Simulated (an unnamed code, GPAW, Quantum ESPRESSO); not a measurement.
# Bands by layer and vacuum level of the (001) face of ScSi2 (slab Sc3Si4)

Aim: the bands that angle-resolved photoemission would see on the (001) face of ScSi2 (slab Sc3Si4), and the vacuum level.

Program: unnamed code, Quantum ESPRESSO 7.5 and GPAW 26.7.0. Level of theory: DFT, PBEsol, plane-wave PAW, default files, scalar-relativistic, in the first sound run; inputs show where later runs differ. Results are calculated unless marked as measured.

**1. The starting structure**

The cell holds 7 atoms: 3 Sc and 4 Si. Cell: a = 3.660 Å, b = 3.660 Å, c = 21.740 Å, α = 90.0°, β = 90.0°, γ = 120.0°. It derives from ScSi2. How the cell was made: not stoichiometric; both faces alike. Regions: L1, 1 atom (1 Sc); L2, 2 atoms (2 Si); L3, 1 atom (1 Sc); rest, 3 atoms (2 Si and 1 Sc). Vacuum lies along c.

**2. Relaxation**

Levels and vacuum steps follow bond lengths, so the atoms are relaxed first. 1 atoms are held to stand for the bulk.

The input, input.yaml:

```yaml
crystal:
  lattice:
    - [3.66, 0.0, 0.0]
    - [-1.83, 3.1696529779, 0.0]
    - [0.0, 0.0, 21.74]
  atoms:
    - { symbol: Sc, position: [0.0, 0.0, 0.678012879] }
    - { symbol: Si, position: [0.333333333, 0.666666667, 0.58900644] }
    - { symbol: Si, position: [0.666666667, 0.333333333, 0.58900644] }
    - { symbol: Sc, position: [0.0, 0.0, 0.5] }
    - { symbol: Si, position: [0.333333333, 0.666666667, 0.41099356] }
    - { symbol: Si, position: [0.666666667, 0.333333333, 0.41099356] }
    - { symbol: Sc, position: [0.0, 0.0, 0.321987121] }
kpoints:
  mp_grid: { grid: [12, 12, 1] }
scf:
  occupations: { method: fermi_dirac, width: 0.05 }
  n_extra_bands: 8
hamiltonian:
  xc: pbesol
  pseudopotentials: { kind: paw }
output:
  forces: true
  write_potential: true
  volumetric_format: []
relax:
  f_tol: 0.03
  max_steps: 45
  constraints: [{ sites: [3] }]
```

Command:

```
> dft run input.yaml --threads 4 --pin off --max-ram 12288MiB --backend cpu --events-out ev --progress --plain --runs-dir out
```

Numbers of over 12 decimals in the logs are rounded to 6 here.

Log:

```text
scf.n_extra_bands = 8 over 25 filled bands (N_el = 49.0): the run solves 33 bands
Engine: dft, aarch64-unknown-linux-gnu
Pseudopotentials: kind: paw
Pseudopotential: Sc, paw, valence charge 11, recommended cutoff 420 eV (normal), Sc.paw
Pseudopotential: Si, paw, valence charge 4, recommended cutoff 420 eV (normal), Si.paw
Functional definition: PBEsol
  exchange = pbesol_x
  correlation = pbesol_c
Crystal: 7 atoms, lattice volume = 252.204 Å³
Basis set: ecut = 420 eV, 4873 PW (Γ), exchange–correlation on 50×50×300 points (8 copies of the dense FFT grid, shifted against one another)
Bands: 33, of which v1, the nominal top of the filled ones, is band 25 counted from 1 (24 counted from 0)
Symmetry: 24 space group operations
Space group: P6/mmm (ITA 191), of the structure as read, at distance tolerance 6.3e-5 Å
k-points: 19 of 144
Non-local potential: Sc, projectors of the file, l = 0: 3, l = 1: 2, l = 2: 3, l = 3: 1
Non-local potential: Si, projectors of the file, l = 0: 2, l = 1: 2, l = 2: 2
PAW form: soft (Blöchl's): semilocal exchange-correlation on the pseudo side does not see the compensation charge
PAW frozen core: Sc, regenerated for the run's functional, and the local potential with it (the file was generated under x = pbe(κ = 0.804, μ = 0.219515), c = pbe(β = 0.066725))
PAW frozen core: Si, regenerated for the run's functional, and the local potential with it (the file was generated under x = pbe(κ = 0.804, μ = 0.219515), c = pbe(β = 0.066725))
PAW one-centre angular grid: Sc, 590 points (default); XC on 64 Gauss nodes
PAW one-centre angular grid: Si, 110 points (default); XC on 64 Gauss nodes
Initial density: superposition of atomic densities (neutral atoms: chi_scale 0, normalization atom), corrected by the library's trained network
Initial wavefunctions: pseudopotential atomic-orbital guess
Functional: x = pbesol(κ = 0.804, μ = 0.123457), c = pbesol(β = 0.046)
SCF iter   1: F=—  HF=-8819.902961 eV  |F-HF|=—  |Δ(HF+E_count)|=         —  Δρ=4.29e-3  dr2=1.05e0  ethr=1.77e-3  ⟨swp⟩=8.2  Hψ=3491  notcnv=0
preconditioner: auto → LDOS  [metal: Δε(μ)=0.142 eV  Ē_g=6.244 eV  σ=0.050 eV  W_gap=0.45  n_scr=44 (ndim 8)  ℏωp=11.7 eV  f_vac=0.446  D(μ)=3.86/eV (n_scr^D=10)  β→1.0]
SCF iter   2: F=—  HF=-8819.884577 eV  |F-HF|=—  |Δ(HF+E_count)|=   1.84e-2  Δρ=4.29e-3  dr2=7.38e-1  ethr=1.77e-3  ⟨swp⟩=3.1  Hψ=993  notcnv=0  defer=11
SCF iter   3: F=—  HF=-8819.850764 eV  |F-HF|=—  |Δ(HF+E_count)|=   3.38e-2  Δρ=4.70e-4  dr2=2.33e-3  ethr=1.51e-3  ⟨swp⟩=2.1  Hψ=815  notcnv=0  defer=11
SCF iter   4: F=—  HF=-8819.851892 eV  |F-HF|=—  |Δ(HF+E_count)|=   1.13e-3  Δρ=2.42e-4  dr2=4.55e-4  ethr=4.75e-6  ⟨swp⟩=2.9  Hψ=1208  notcnv=0  defer=11
SCF iter   5: F=—  HF=-8819.851862 eV  |F-HF|=—  |Δ(HF+E_count)|=   3.01e-5  Δρ=7.11e-5  dr2=2.98e-5  ethr=9.28e-7  ⟨swp⟩=2.8  Hψ=1094  notcnv=0  defer=11
SCF iter   6: F=-8819.851852 eV  HF=-8819.851863 eV  |F-HF|=1.18e-5  |Δ(HF+E_count)|=   1.79e-6  Δρ=3.37e-5  dr2=1.48e-5  ethr=4.59e-8  ⟨swp⟩=13.7  Hψ=6281  notcnv=0
SCF 1 converged in 6 iterations: F = -8819.851852 eV  dr2 = 1.48e-5
  greatest PAW one-centre occupation: 0.998 electrons in one spin orbital (limit 2), on the Sc atom at site 6 (counted from 0), in its partial waves of l = 0
relax step   1: F+E_penalty+E_count = -8819.85185155 eV  Δ(F+E_penalty+E_count) = +0.000e0 eV  max|allowed force component| = 9.912e-1 eV/Å  Δτ_max = 0.0000 Å  (6 SCF iters, dr2 threshold 2.25e-5 eV, accepted)
Initial density: handed on by an earlier stage of this run
Initial wavefunctions: those handed on with the density
iter 1 solved again at ethr=1.93e-3 eV; its pass at ethr=3.10e-3 eV (dr2=9.47e-1 eV) is discarded
SCF iter   1: F=—  HF=-8820.160466 eV  |F-HF|=—  |Δ(HF+E_count)|=         —  Δρ=8.06e-3  dr2=9.29e-1  ethr=1.93e-3  ⟨swp⟩=1.3  Hψ=2931  notcnv=0  defer=1
preconditioner: auto → LDOS  [metal: Δε(μ)=0.070 eV  Ē_g=6.512 eV  σ=0.050 eV  W_gap=0.32  n_scr=44 (ndim 8)  ℏωp=11.7 eV  f_vac=0.468  D(μ)=5.01/eV (n_scr^D=12)  β→1.0]
SCF iter   2: F=—  HF=-8820.067750 eV  |F-HF|=—  |Δ(HF+E_count)|=   9.27e-2  Δρ=4.45e-3  dr2=1.78e-1  ethr=1.90e-3  ⟨swp⟩=3.3  Hψ=1008  notcnv=0  defer=1
SCF iter   3: F=—  HF=-8820.041339 eV  |F-HF|=—  |Δ(HF+E_count)|=   2.64e-2  Δρ=9.31e-4  dr2=5.62e-3  ethr=3.63e-4  ⟨swp⟩=3.2  Hψ=1127  notcnv=0  defer=11
SCF iter   4: F=—  HF=-8820.040216 eV  |F-HF|=—  |Δ(HF+E_count)|=   1.12e-3  Δρ=2.81e-4  dr2=5.93e-4  ethr=1.15e-5  ⟨swp⟩=2.9  Hψ=1178  notcnv=0  defer=15
SCF iter   5: F=—  HF=-8820.040232 eV  |F-HF|=—  |Δ(HF+E_count)|=   1.64e-5  Δρ=1.07e-4  dr2=6.47e-5  ethr=1.21e-6  ⟨swp⟩=2.4  Hψ=948  notcnv=0  defer=15
SCF iter   6: F=-8820.040233 eV  HF=-8820.040235 eV  |F-HF|=2.18e-6  |Δ(HF+E_count)|=   3.29e-6  Δρ=2.64e-5  dr2=5.35e-6  ethr=1.25e-7  ⟨swp⟩=13.9  Hψ=6211  notcnv=0
SCF 2 converged in 6 iterations: F = -8820.040233 eV  dr2 = 5.35e-6
  Residual-converged pass: ⟨swp⟩=1.2  Hψ=706  notcnv=0  max |occ|·‖R‖ = 7.0e-9 eV (tolerance 1.0e-8 eV)  dr2=5.35e-6  dr2_onsite=7.57e-8  max |Δocc| = 1.8e-10
relax step   2: F+E_penalty+E_count = -8820.04023315 eV  Δ(F+E_penalty+E_count) = -1.884e-1 eV  max|allowed force component| = 1.847e-1 eV/Å  Δτ_max = 0.1947 Å  (6 SCF iters, dr2 threshold 6.14e-5 eV, accepted)
iter 1 solved again at ethr=2.35e-3 eV; its pass at ethr=3.10e-3 eV (dr2=1.15e0 eV) is discarded
SCF iter   1: F=—  HF=-8820.115758 eV  |F-HF|=—  |Δ(HF+E_count)|=         —  Δρ=6.42e-3  dr2=1.21e0  ethr=2.35e-3  ⟨swp⟩=1.3  Hψ=2392  notcnv=0  defer=11
preconditioner: auto → LDOS  [metal: Δε(μ)=0.038 eV  Ē_g=6.562 eV  σ=0.050 eV  W_gap=0.19  n_scr=44 (ndim 8)  ℏωp=11.7 eV  f_vac=0.467  D(μ)=4.62/eV (n_scr^D=12)  β→1.0]
SCF iter   2: F=—  HF=-8820.070449 eV  |F-HF|=—  |Δ(HF+E_count)|=   4.53e-2  Δρ=3.29e-3  dr2=3.14e-1  ethr=2.35e-3  ⟨swp⟩=2.9  Hψ=1025  notcnv=0  defer=13
SCF iter   3: F=—  HF=-8820.047207 eV  |F-HF|=—  |Δ(HF+E_count)|=   2.32e-2  Δρ=7.66e-4  dr2=1.38e-2  ethr=6.40e-4  ⟨swp⟩=2.3  Hψ=1032  notcnv=0  defer=17
SCF iter   4: F=—  HF=-8820.045573 eV  |F-HF|=—  |Δ(HF+E_count)|=   1.63e-3  Δρ=2.79e-4  dr2=4.30e-4  ethr=2.82e-5  ⟨swp⟩=2.1  Hψ=989  notcnv=0  defer=17
SCF iter   5: F=—  HF=-8820.045480 eV  |F-HF|=—  |Δ(HF+E_count)|=   9.23e-5  Δρ=6.83e-5  dr2=2.13e-5  ethr=8.78e-7  ⟨swp⟩=2.7  Hψ=892  notcnv=0  defer=16
SCF iter   6: F=—  HF=-8820.045486 eV  |F-HF|=—  |Δ(HF+E_count)|=   5.82e-6  Δρ=2.78e-5  dr2=3.03e-6  ethr=4.35e-9  ⟨swp⟩=13.6  Hψ=6108  notcnv=0
SCF iter   7: F=-8820.045485 eV  HF=-8820.045486 eV  |F-HF|=1.06e-7  |Δ(HF+E_count)|=   4.77e-7  Δρ=7.43e-6  dr2=3.15e-7  ethr=4.35e-9  ⟨swp⟩=12.2  Hψ=5038  notcnv=0
SCF 3 converged in 7 iterations: F = -8820.045485 eV  dr2 = 3.15e-7
relax step   3: F+E_penalty+E_count = -8820.04548548 eV  Δ(F+E_penalty+E_count) = -5.252e-3 eV  max|allowed force component| = 1.184e-1 eV/Å  Δτ_max = 0.0730 Å  (7 SCF iters, dr2 threshold 2.13e-6 eV, accepted)
iter 1 solved again at ethr=4.50e-4 eV; its pass at ethr=3.10e-3 eV (dr2=2.21e-1 eV) is discarded
SCF iter   1: F=—  HF=-8820.065414 eV  |F-HF|=—  |Δ(HF+E_count)|=         —  Δρ=2.61e-3  dr2=2.19e-1  ethr=4.50e-4  ⟨swp⟩=1.6  Hψ=1982  notcnv=0  defer=18
preconditioner: auto → LDOS  [metal: Δε(μ)=0.017 eV  Ē_g=6.442 eV  σ=0.050 eV  W_gap=0.08  n_scr=44 (ndim 8)  ℏωp=11.7 eV  f_vac=0.460  D(μ)=4.75/eV (n_scr^D=12)  β→1.0]
SCF iter   2: F=—  HF=-8820.057941 eV  |F-HF|=—  |Δ(HF+E_count)|=   7.47e-3  Δρ=1.53e-3  dr2=7.92e-2  ethr=4.48e-4  ⟨swp⟩=3.1  Hψ=929  notcnv=0  defer=18
SCF iter   3: F=—  HF=-8820.053372 eV  |F-HF|=—  |Δ(HF+E_count)|=   4.57e-3  Δρ=3.94e-4  dr2=5.15e-3  ethr=1.62e-4  ⟨swp⟩=2.4  Hψ=863  notcnv=0  defer=18
SCF iter   4: F=—  HF=-8820.052960 eV  |F-HF|=—  |Δ(HF+E_count)|=   4.12e-4  Δρ=9.07e-5  dr2=1.38e-4  ethr=1.05e-5  ⟨swp⟩=2.6  Hψ=825  notcnv=0  defer=18
SCF iter   5: F=—  HF=-8820.052935 eV  |F-HF|=—  |Δ(HF+E_count)|=   2.50e-5  Δρ=3.08e-5  dr2=6.44e-6  ethr=2.81e-7  ⟨swp⟩=2.8  Hψ=907  notcnv=0  defer=18
SCF iter   6: F=—  HF=-8820.052919 eV  |F-HF|=—  |Δ(HF+E_count)|=   1.56e-5  Δρ=8.67e-6  dr2=9.87e-7  ethr=1.31e-8  ⟨swp⟩=2.7  Hψ=1082  notcnv=0  defer=17
SCF iter   7: F=—  HF=-8820.052919 eV  |F-HF|=—  |Δ(HF+E_count)|=   1.64e-8  Δρ=3.94e-6  dr2=3.00e-7  ethr=2.01e-9  ⟨swp⟩=2.6  Hψ=990  notcnv=0  defer=17
SCF iter   8: F=-8820.052919 eV  HF=-8820.052919 eV  |F-HF|=8.15e-9  |Δ(HF+E_count)|=   7.51e-9  Δρ=1.06e-6  dr2=1.21e-8  ethr=2.04e-10  ⟨swp⟩=11.1  Hψ=4473  notcnv=0
SCF 4 converged in 8 iterations: F = -8820.052919 eV  dr2 = 1.21e-8
relax step   4: F+E_penalty+E_count = -8820.05291924 eV  Δ(F+E_penalty+E_count) = -7.434e-3 eV  max|allowed force component| = 6.083e-3 eV/Å  Δτ_max = 0.0308 Å  (8 SCF iters, accepted)
NSCF: frozen V_eff on 19 k-points
the search or the solves at the SCF's close seem to have found levels that the self-consistency loop had missed (the run counts 2). By its estimate they hold under 1e-12 electrons; where the run keeps them, the occupations were computed again with them
WARN: The output density's exchange-correlation potential varies sharply where the density is thin. Do not read a vacuum level from v_tot or v_xc, or from such a field of the output density. On a cell that repeats whose density bears no net charge and no dipole along the vacuum's axis use v_es (v_loc + v_h of the components); under efield.dipole_correction with no amplitude use v_es + v_field, which holds any externa [...]
SCF converged after 8 iterations
Free energy (F): -8820.052919 eV
Harris-Foulkes:  -8820.052919 eV  (|F-HF|=8.15e-9)
Internal energy: -8820.012680 eV  (E = F + TS)
E sigma→0 (E₀):  -8820.032799 eV
Entropy (-TS):   -0.040240 eV (-5.749 meV/atom)
Fermi energy:    3.344990 eV
--- Per-component energies (eV) ---
  E_band       = -767.645810
  E_kinetic    = 975.145280
  E_local      = -24440.537902  (includes V_loc(G=0)·N_el)
  E_nonlocal   = 363.708394
  E_hartree    = 11642.641907
  E_xc         = -541.899114
  E_vxc        = -589.938247  (∫ρ·V_xc dr)
  E_paw        = -4794.898301  (= ΣΔE_a)
  E_vpaw       = -361.315628  (= ΣTr[D̂ρ^β])
  E_aug_tail   = 0.000052  (compensation charges beyond the density's cutoff)
  E_ewald      = 7975.313686
  E_core_change = 0.513318  (= ΣΔE_core)
  E_smearing   = -0.040240  (= −TS)
  E_closure    = -0.000000  (closes the sum)
  Σ components = -8820.052919   (vs F -8820.052919, Δ=0.00e0)
--- Forces (eV/Å), atoms counted from 1 ---
  atom   1  Sc     0.00000000    -0.00000000    -0.00290240
  atom   2  Si     0.00000000     0.00000000     0.00608277
  atom   3  Si     0.00000000    -0.00000000     0.00608277
  atom   4  Sc    -0.00000000    -0.00000000     0.00000000
  atom   5  Si     0.00000000     0.00000000    -0.00608277
  atom   6  Si     0.00000000    -0.00000000    -0.00608277
  atom   7  Sc     0.00000000     0.00000000     0.00290240
  max |Σ_I F_I| component: 1.30e-16 eV/Å
--- Band table (eV; the first three rows and the last of 19) ---
  k-point 0: bands = [... 21 lower, 2.3014, 2.3014, 2.8506, 3.0683, 3.0683, 3.3019, 3.8347, 3.8347, ... 4 higher]
  k-point 1: bands = [... 21 lower, 2.3836, 2.6565, 2.6977, 2.8505, 3.2404, 3.5427, 3.7483, 3.9281, ... 4 higher]
  k-point 2: bands = [... 21 lower, 2.2717, 2.3199, 2.8533, 2.9479, 3.3642, 3.6458, 4.1780, 4.2068, ... 4 higher]
  k-point 18: bands = [... 21 lower, 0.7790, 3.4878, 3.4878, 3.7602, 3.7602, 4.6230, 4.9163, 5.0039, ... 4 higher]
--- Relaxed structure (4 steps of the walk, 4 accepted, 0 SCFs on fresh bases) ---
  F+E_penalty+E_count = -8820.05291924 eV   max|allowed force component| = 6.083e-3 eV/Å
  atoms:
    - { symbol: Sc, position: [0, 0, 0.667802] }
    - { symbol: Si, position: [0.333333, 0.666667, 0.586938] }
    - { symbol: Si, position: [0.666667, 0.333333, 0.586938] }
    - { symbol: Sc, position: [0.0, 0.0, 0.500000] }
    - { symbol: Si, position: [0.333333, 0.666667, 0.413062] }
    - { symbol: Si, position: [0.666667, 0.333333, 0.413062] }
    - { symbol: Sc, position: [0, 0, 0.332198] }
```

Elapsed: 11 s, on 4 threads of Arm Neoverse V1, shared host; peak memory 0.68 GiB; 44 s of CPU time.

Step by step:

```csv
step,energy less that of the first step (eV),largest force component (eV/Å)
1,0.0000,0.9912
2,-0.1884,0.1847
3,-0.1936,0.1184
4,-0.2011,0.0061
```

Forces are held to the 24 operations that the run works with; a distortion that breaks them can't arise in this run.

The atoms that moved most (Å):

```csv
atom,dx,dy,dz,length
Sc1,0.000,0.000,-0.222,0.222
Sc7,0.000,0.000,0.222,0.222
Si2,0.000,0.000,-0.045,0.045
Si3,0.000,0.000,-0.045,0.045
Si5,0.000,0.000,0.045,0.045
Si6,0.000,0.000,0.045,0.045
```

This step gave:

- free energy: -8820.0529 eV
- energy at zero smearing: -8820.0328 eV
- smearing term TS: 0.04024 eV
- Fermi energy: 3.345 eV
- symmetry operations: 24
- work function, upper face: 3.889 eV
- work function, lower face: 3.889 eV

The relaxation ends 29 meV an atom lower, with a largest force component of 0.0061 eV/Å on the free atoms.

**3. Layer-resolved bands, DOS and potential**

This is the main run. States are solved along the surface zone's path and weighed by where they lie along the normal, since photoemission sees the top layers.

The input, input.yaml:

```yaml
crystal:
  lattice:
    - [3.66, 0.0, 0.0]
    - [-1.83, 3.1696529779, 0.0]
    - [0.0, 0.0, 21.74]
  atoms:
    - { symbol: Sc, position: [0.0, 0.0, 0.6678015919] }
    - { symbol: Si, position: [0.3333333333, 0.6666666667, 0.5869382362] }
    - { symbol: Si, position: [0.6666666667, 0.3333333333, 0.5869382362] }
    - { symbol: Sc, position: [0.0, 0.0, 0.5] }
    - { symbol: Si, position: [0.3333333333, 0.6666666667, 0.4130617638] }
    - { symbol: Si, position: [0.6666666667, 0.3333333333, 0.4130617638] }
    - { symbol: Sc, position: [0.0, 0.0, 0.3321984081] }
kpoints:
  mp_grid: { grid: [12, 12, 1] }
scf:
  occupations: { method: fermi_dirac, width: 0.05 }
  n_extra_bands: 8
hamiltonian:
  xc: pbesol
  pseudopotentials: { kind: paw }
output:
  forces: true
  write_potential: true
  volumetric_format: []
  efg: { contact_densities: true }
  dos:
    projected: true
    de: 0.05
    e_range: [-30, 12]
    method: { smearing: { sigma: 0.15, scheme: gaussian } }
  eigenstates:
    kpoints:
      - [0.33333333, 0.33333333, 0.0]
      - [0.31666667, 0.31666667, 0.0]
      - [0.3, 0.3, 0.0]
      - [0.28333333, 0.28333333, 0.0]
      - [0.26666667, 0.26666667, 0.0]
      - [0.25, 0.25, 0.0]
      # [... 40 more points ...]
      - [0.36666667, 0.26666667, 0.0]
      - [0.35, 0.3, 0.0]
    e_range: [-8.0, 4.0]
    unfold:
      supercell_matrix: [[1, 0, 0], [0, 1, 0], [0, 0, 1]]
      layers:
        axis: 3
        edges: [0.148205, 0.434796, 0.434896, 0.565103, 0.565203, 0.851794]
```

Log:

```text
[...]
Crystal: 7 atoms, lattice volume = 252.204 Å³
Basis set: ecut = 420 eV, 4873 PW (Γ), exchange–correlation on 50×50×300 points (8 copies of the dense FFT grid, shifted against one another)
Bands: 33, of which v1, the nominal top of the filled ones, is band 25 counted from 1 (24 counted from 0)
Symmetry: 24 space group operations
[...]
k-points: 19 of 144
[...]
SCF iter   1: F=—  HF=-8820.138046 eV  |F-HF|=—  |Δ(HF+E_count)|=         —  Δρ=5.33e-3  dr2=1.63e0  ethr=1.77e-3  ⟨swp⟩=8.3  Hψ=3549  notcnv=0
[...]
SCF iter   8: F=-8820.052919 eV  HF=-8820.052919 eV  |F-HF|=1.74e-8  |Δ(HF+E_count)|=   2.28e-8  Δρ=2.70e-6  dr2=2.60e-8  ethr=2.04e-10  ⟨swp⟩=19.3  Hψ=5608  notcnv=0
SCF 1 converged in 8 iterations: F = -8820.052919 eV  dr2 = 2.60e-8
[...]
NSCF: frozen V_eff on 48 k-points
[...]
SCF converged after 8 iterations
Free energy (F): -8820.052919 eV
[...]
Internal energy: -8820.012680 eV  (E = F + TS)
E sigma→0 (E₀):  -8820.032800 eV
Entropy (-TS):   -0.040239 eV (-5.748 meV/atom)
Fermi energy:    3.345078 eV
[...]
--- Forces (eV/Å), atoms counted from 1 ---
  atom   1  Sc    -0.00000000     0.00000000    -0.00289746
  atom   2  Si    -0.00000000     0.00000000     0.00606923
  atom   3  Si    -0.00000000    -0.00000000     0.00606923
  atom   4  Sc    -0.00000000    -0.00000000     0.00000000
  atom   5  Si    -0.00000000     0.00000000    -0.00606923
  atom   6  Si    -0.00000000    -0.00000000    -0.00606923
  atom   7  Sc     0.00000000    -0.00000000     0.00289746
  max |Σ_I F_I| component: 2.22e-16 eV/Å
--- PAW observables at the nuclei: V_zz in 10²¹ V/m², potentials from the cell's mean, atoms counted from 1 ---
  atom   1  Sc V_zz =    +1.565050   η = 0.0000   by run symmetry: allowed
            electrostatic potential = -2361.853187 V   contact ρ = 48426.233700 e/Å³
  atom   2  Si V_zz =    +0.711930   η = 0.0000   by run symmetry: allowed
            electrostatic potential = -1355.035394 V   contact ρ = 12759.694631 e/Å³
  atom   3  Si V_zz =    +0.711930   η = 0.0000   by run symmetry: allowed
            electrostatic potential = -1355.035394 V   contact ρ = 12759.694631 e/Å³
  atom   4  Sc V_zz =    -0.453782   η = 0.0000   by run symmetry: allowed
            electrostatic potential = -2362.355180 V   contact ρ = 48422.527340 e/Å³
  atom   5  Si V_zz =    +0.711930   η = 0.0000   by run symmetry: allowed
            electrostatic potential = -1355.035394 V   contact ρ = 12759.694631 e/Å³
  atom   6  Si V_zz =    +0.711930   η = 0.0000   by run symmetry: allowed
            electrostatic potential = -1355.035394 V   contact ρ = 12759.694631 e/Å³
  atom   7  Sc V_zz =    +1.565050   η = 0.0000   by run symmetry: allowed
            electrostatic potential = -2361.853187 V   contact ρ = 48426.233700 e/Å³
--- Band table (eV; the first three rows and the last of 19) ---
  k-point 0: bands = [... 21 lower, 2.3014, 2.3014, 2.8507, 3.0684, 3.0684, 3.3020, 3.8348, 3.8348, ... 4 higher]
  k-point 1: bands = [... 21 lower, 2.3837, 2.6566, 2.6977, 2.8506, 3.2405, 3.5428, 3.7484, 3.9282, ... 4 higher]
  k-point 2: bands = [... 21 lower, 2.2718, 2.3200, 2.8533, 2.9480, 3.3643, 3.6459, 4.1780, 4.2069, ... 4 higher]
  k-point 18: bands = [... 21 lower, 0.7790, 3.4879, 3.4879, 3.7603, 3.7603, 4.6231, 4.9164, 5.0040, ... 4 higher]
```

The job ended after 10 s (4 threads; peak memory 0.7 GiB; 38 s of CPU time).

Numbers from this step:

```yaml
zero_of_energy: Fermi level
share_of_occupied_states_in_no_projected_shell: 0.0124 of the occupied states in the window
dos_at_the_fermi_level: 4.810 states/eV/cell
work_function_upper_face: 3.888 eV
work_function_lower_face: 3.888 eV
```

A(k,E), total over k along the path and E. Zero: Fermi level.

Values in eV⁻¹, 12 rows by 16 columns, each cell a mean:
```
1.7 2.0 1.7 2.3 4.4 3.0 1.7 2.1 4.3 5.0 3.2 1.8 1.7 2.1 2.2 1.7
4.5 3.7 3.3 2.7 1.7 3.4 4.5 4.4 3.0 2.1 1.5 2.3 2.4 2.8 3.5 4.3
0.4 1.5 2.2 3.3 5.5 5.2 4.1 4.2 3.4 2.4 2.3 1.4 1.3 1.0 1.0 0.6
0.1 0.3 1.7 2.5 1.2 1.0 2.3 1.8 2.3 2.5 0.8 0.2 0.2 0.5 0.6 0.1
0.7 1.2 1.1 0.7 1.0 1.3 1.3 1.3 1.3 1.4 2.7 2.0 1.5 1.9 1.2 0.6
2.2 1.6 0.4 0.1 0.1 0.4 2.2 1.1 0.2 0.2 0.5 1.7 1.5 0.7 1.4 2.1
2.0 1.1 1.0 0.2 0.5 3.0 2.8 3.3 2.1 0.4 0.5 1.3 2.5 2.7 2.3 2.2
0.1 1.0 0.7 1.5 2.7 1.7 0.2 0.8 1.7 3.2 2.9 2.1 1.6 0.7 0.2 0.1
0.1 0.1 1.2 2.3 2.1 1.4 1.2 1.2 2.2 0.5 1.4 1.7 1.8 1.6 0.1 0.1
0.1 0.6 2.0 1.6 1.8 0.2 0.1 0.1 0.6 2.2 0.4 0.1 0.1 0.9 1.2 0.1
1.4 1.8 0.4 1.5 0.5 1.1 1.1 1.2 0.9 1.2 0.4 0.0 0.0 0.1 1.3 1.5
1.0 0.1 1.2 0.6 0.0 0.1 0.1 0.1 0.1 0.1 1.3 0.0 0.0 0.0 0.1 0.9
```
Columns: k along the path (Å⁻¹) from 0 to 2.71; rows upwards: E (eV) from -7.7 to 1.40.

(Part 1 of 7 ends here.)

[Logs are printed without paths, hosts, clocks, repeated set-up lines and the standing remarks that a program may print on its own settings, such as how far it seeks lower states.]

[Hosts, paths, dates, database ids (printed as entryN), source tags and the programs' standing remarks are cut or masked in the printed files.]

[Maps of the electrostatic potential energy from the unnamed code leave out the sawtooth potential of an applied field or a dipole correction, so their vacuum need not be flat; work functions include it.]
